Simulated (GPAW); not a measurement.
# CdSe (Cadmoselite): what the settings do to the optical spectrum

Settings are changed, step by step, from a base run on CdSe (Cadmoselite). The cell comes from an older database entry, whose edges can differ from later determinations, mostly by under a per cent.

Calculated with GPAW 26.7.0; DFT, PBE, plane-wave PAW (GPAW data sets), scalar-relativistic, RPA, optical limit.

This is a report of a sequence of runs, with most program output left out.

The database entry behind the starting cell differs from later determinations by our own check (inner coordinate of an old entry), so it need not match the best structure at ambient conditions.

### Step 1. Set-up

It takes space group P6_3mc (No. 186, hexagonal). Conventional cell: a = 4.300 Å, b = 4.300 Å, c = 7.020 Å, α = 90.00°, β = 90.00°, γ = 120.00°. Nearest to Cd lie 4 Se at 2.61 to 2.70 Å. Se has 4 Cd at 2.61 to 2.70 Å nearest. Farther neighbours and most contacts between anions are not listed.

Coordinates:

```cif
data_structure
_symmetry_space_group_name_H-M 'P6_3mc'
_symmetry_Int_Tables_number 186
_cell_length_a 4.3000
_cell_length_b 4.3000
_cell_length_c 7.0200
_cell_angle_alpha 90.000
_cell_angle_beta 90.000
_cell_angle_gamma 120.000
_cell_volume 112.41
loop_
_atom_site_label
_atom_site_type_symbol
_atom_site_symmetry_multiplicity
_atom_site_Wyckoff_symbol
_atom_site_fract_x
_atom_site_fract_y
_atom_site_fract_z
_atom_site_occupancy
Cd1 Cd 2 b 0.66667 0.33333 0.50000 1
Se1 Se 2 b 0.66667 0.33333 0.88500 1
```

### Step 2. Dielectric function, RPA

Local fields let the induced charge screen the field inside the cell, which as a rule lowers ε, most along directions where the density is uneven.

File df.py:

```python
from gpaw.response.df import DielectricFunction

df = DielectricFunction('full.gpw', frequencies={'type': 'nonlinear', 'domega0': 0.03, 'omega2': 8},
                        ecut=50,
                        eta=0.15,
                        nbands=68,
                        txt='df.txt')
for direction in ['x', 'z']:
    df.get_dielectric_function(xc='RPA', direction=direction, filename=f'df_{direction}.csv')
```

Launch:

```sh
$ OMP_NUM_THREADS=1 python df.py
```

The job ended after 31 s (1 thread of Intel Xeon Platinum 8375C at 2.90GHz (Ice Lake), shared host; peak memory 0.46 GiB).

Numbers from this step:

| Item | Value |
| --- | --- |
| electronic dielectric constant ε∞, mean over x, y and z (by symmetry where fewer were run) | 8.547 |

The Im ε has structure finer than the step of the table below, so its rows give means over 0.5 eV, whole bins alone (the curve runs from 0 to 14.0 eV). Peaks (eV: height): E ∥ x 0.68: 4.95, 1.66: 2.61, 3.64: 6.20, 4.56: 7.67, 6.23: 6.63; E ∥ z 0.72: 5.21, 1.63: 4.58, 3.72: 8.17, 4.89: 9.85, 6.28: 7.35, 7.44: 5.37.

Sum at mesh points, not converged in k; values under the direct gap are tails of Lorentzian lines. The Im ε by photon energy; means over each step:

```
photon energy (eV)  E ∥ x  E ∥ z
               0.5   2.38   2.38
               1.0   1.67   1.93
               1.5   1.68   2.81
               2.0   1.69   1.36
               2.5   3.09   2.55
               3.0   3.43   2.80
               3.5   5.25   5.40
               4.0   5.44   6.56
               4.5   7.14   7.43
               5.0   6.09   7.22
               5.5   4.47   2.82
               6.0   5.80   4.96
               6.5   5.46   5.91
               7.0   4.69   4.20
               7.5   4.75   5.04
               8.0   4.06   3.75
               8.5   2.78   2.48
               9.0   2.42   2.24
               9.5   2.07   2.16
              10.0   1.52   1.72
              10.5   1.36   1.10
              11.0   1.32   1.16
              11.5   1.28   1.24
              12.0  0.941  0.923
              12.5  0.816  0.787
              13.0  0.734  0.779
              13.5  0.737  0.737
```

### Step 3. Scissors of 0.4 eV

The gap is opened by hand; the transitions move up and the static response falls.

Changes to df.py since step 2:

```diff
@@ -6,2 +6,3 @@
                         nbands=68,
+                        eshift=0.4,
                         txt='df.txt')
```

Launch:

```sh
$ OMP_NUM_THREADS=1 python df.py
```

The job ended after 32 s (1 thread; peak memory 0.46 GiB).

This step gave:

- electronic dielectric constant ε∞, mean over x, y and z (by symmetry where fewer were run): 7.351

The Im ε, E ∥ x has structure finer than the step of the table below, so its rows give means over 0.5 eV, whole bins alone (the curve runs from 0 to 14.0 eV). Peaks (eV: height): base run 0.68: 4.95, 1.66: 2.61, 3.64: 6.20, 4.56: 7.67, 6.23: 6.63; scissors of 0.4 eV 1.11: 5.01, 2.06: 2.63, 4.02: 6.20, 4.93: 7.68, 6.66: 6.63.

The runs together, line E ∥ x. The Im ε, E ∥ x by photon energy; means over each step:

```
photon energy (eV)  base run  scissors of 0.4 eV
               0.5      2.38               0.356
               1.0      1.67                3.03
               1.5      1.68                1.16
               2.0      1.69                2.00
               2.5      3.09                1.71
               3.0      3.43                3.38
               3.5      5.25                3.60
               4.0      5.44                5.51
               4.5      7.14                5.62
               5.0      6.09                7.10
               5.5      4.47                5.68
               6.0      5.80                4.78
               6.5      5.46                6.00
               7.0      4.69                5.16
               7.5      4.75                4.66
               8.0      4.06                4.79
               8.5      2.78                3.78
               9.0      2.42                2.65
               9.5      2.07                2.41
              10.0      1.52                1.95
              10.5      1.36                1.48
              11.0      1.32                1.34
              11.5      1.28                1.35
              12.0     0.941                1.22
              12.5     0.816               0.922
              13.0     0.734               0.792
              13.5     0.737               0.726
```

ε∞ goes from 8.55 to 7.35, at about the same cost.

### Step 4. Scissors of 0.8 eV

Changes to df.py since step 3:

```diff
@@ -6,3 +6,3 @@
                         nbands=68,
-                        eshift=0.4,
+                        eshift=0.8,
                         txt='df.txt')
```

Launch:

```sh
$ OMP_NUM_THREADS=1 python df.py
```

The job ended after 32 s (1 thread; peak memory 0.46 GiB).

Numbers from this step:

| Item | Value |
| --- | --- |
| electronic dielectric constant ε∞, mean over x, y and z (by symmetry where fewer were run) | 6.615 |

The runs together, line E ∥ x. The Im ε, E ∥ x by photon energy; read off at these points:

```
photon energy (eV)  base run  scissors of 0.8 eV
             0.000         0                   0
             0.250     0.424              0.0504
             0.500      1.88               0.115
             0.683      4.95               0.187
             0.750      4.48               0.224
             1.000      1.18               0.479
             1.250     0.770                1.47
             1.500      1.61                5.01
             1.750      2.39                1.54
             2.000      1.40               0.814
             2.250      1.82                1.32
             2.500      3.25                2.56
             2.750      3.66                1.64
             3.000      2.85                1.57
             3.250      4.34                3.25
             3.500      5.19                3.58
             3.636      6.20                3.62
             3.750      5.83                2.97
             4.000      5.28                4.12
             4.250      6.02                4.75
             4.500      7.62                6.07
             4.562      7.67                5.82
             4.750      6.38                5.41
             5.000      6.63                5.66
             5.250      4.42                7.58
             5.367      3.74                7.70
             5.500      4.44                6.80
             5.750      5.34                6.36
             6.000      5.49                5.15
             6.250      6.61                4.11
             6.500      5.08                5.17
             6.750      4.90                5.51
             7.000      4.76                6.56
             7.041      4.66                6.67
             7.250      4.50                5.37
             7.500      4.80                4.99
             7.750      4.77                4.85
             8.000      4.07                4.49
             8.250      3.28                4.88
             8.500      2.70                4.79
             8.750      2.50                4.36
             9.000      2.35                3.39
             9.250      2.42                2.87
             9.500      2.04                2.51
             9.750      1.76                2.41
            10.000      1.47                2.48
            10.250      1.44                2.12
            10.500      1.35                1.86
            10.750      1.28                1.51
            11.000      1.30                1.46
            11.250      1.41                1.41
            11.500      1.31                1.31
            11.750      1.07                1.31
            12.000     0.916                1.40
            12.250     0.911                1.36
            12.500     0.787                1.14
            12.750     0.759               0.941
            13.000     0.746               0.920
            13.250     0.688               0.822
            13.500     0.754               0.772
            13.750     0.761               0.761
```

ε∞ goes from 8.55 to 6.61, at about the same cost.

### Step 5. Scissors of 1.2 eV

Changes to df.py since step 4:

```diff
@@ -6,3 +6,3 @@
                         nbands=68,
-                        eshift=0.8,
+                        eshift=1.2,
                         txt='df.txt')
```

Launch:

```sh
$ OMP_NUM_THREADS=1 python df.py
```

Elapsed: 31 s, on 1 thread; peak memory 0.46 GiB.

Numbers from this step:

* electronic dielectric constant ε∞, mean over x, y and z (by symmetry where fewer were run): 6.090

The runs together, line E ∥ x. The Im ε, E ∥ x by photon energy; read off at these points:

```
photon energy (eV)  base run  scissors of 1.2 eV
             0.000         0                   0
             0.250     0.424              0.0284
             0.500      1.88              0.0611
             0.683      4.95              0.0916
             0.750      4.48               0.105
             1.000      1.18               0.175
             1.250     0.770               0.317
             1.500      1.61               0.722
             1.750      2.39                2.74
             2.000      1.40                3.60
             2.250      1.82                1.06
             2.500      3.25               0.867
             2.750      3.66                2.09
             3.000      2.85                2.34
             3.250      4.34                1.34
             3.500      5.19                2.28
             3.636      6.20                3.26
             3.750      5.83                3.32
             4.000      5.28                3.69
             4.250      6.02                3.01
             4.500      7.62                4.47
             4.562      7.67                4.51
             4.750      6.38                5.78
             5.000      6.63                5.69
             5.250      4.42                5.22
             5.500      4.44                6.53
             5.750      5.34                7.71
             6.000      5.49                6.23
             6.250      6.61                6.80
             6.500      5.08                3.99
             6.750      4.90                4.75
             7.000      4.76                5.53
             7.250      4.50                5.69
             7.438      4.87                6.68
             7.500      4.80                6.54
             7.750      4.77                5.07
             8.000      4.07                4.89
             8.250      3.28                4.68
             8.500      2.70                4.66
             8.750      2.50                4.81
             9.000      2.35                4.83
             9.250      2.42                3.90
             9.500      2.04                3.26
             9.750      1.76                2.61
            10.000      1.47                2.54
            10.250      1.44                2.40
            10.500      1.35                2.39
            10.750      1.28                2.05
            11.000      1.30                1.71
            11.250      1.41                1.49
            11.500      1.31                1.46
            11.750      1.07                1.35
            12.000     0.916                1.30
            12.250     0.911                1.34
            12.500     0.787                1.44
            12.750     0.759                1.30
            13.000     0.746                1.04
            13.250     0.688               0.921
            13.500     0.754               0.925
            13.750     0.761               0.793
```

ε∞ goes from 8.55 to 6.09, at about the same cost.

### Step 6. Scissors of 1.6 eV

A scissors shift moves all empty bands up rigidly, as a cheap stand-in for the quasiparticle correction.

Changes to df.py since step 5:

```diff
@@ -6,3 +6,3 @@
                         nbands=68,
-                        eshift=1.2,
+                        eshift=1.6,
                         txt='df.txt')
```

Launch:

```sh
$ OMP_NUM_THREADS=1 python df.py
```

It took 31 s on 1 thread; peak memory 0.46 GiB.

Read-outs, printed or worked out from the files:

| Item | Value |
| --- | --- |
| electronic dielectric constant ε∞, mean over x, y and z (by symmetry where fewer were run) | 5.683 |

(Continued in part 2 of 2.)

[Machine, clock and banner lines and Python warnings are left out of the logs.]

[Logs are printed without paths, hosts, clocks, repeated set-up lines and the standing remarks that a program may print on its own settings, such as how far it seeks lower states.]

[Hosts, paths, dates, database ids (printed as entryN), source tags and the programs' standing remarks are cut or masked in the printed files.]
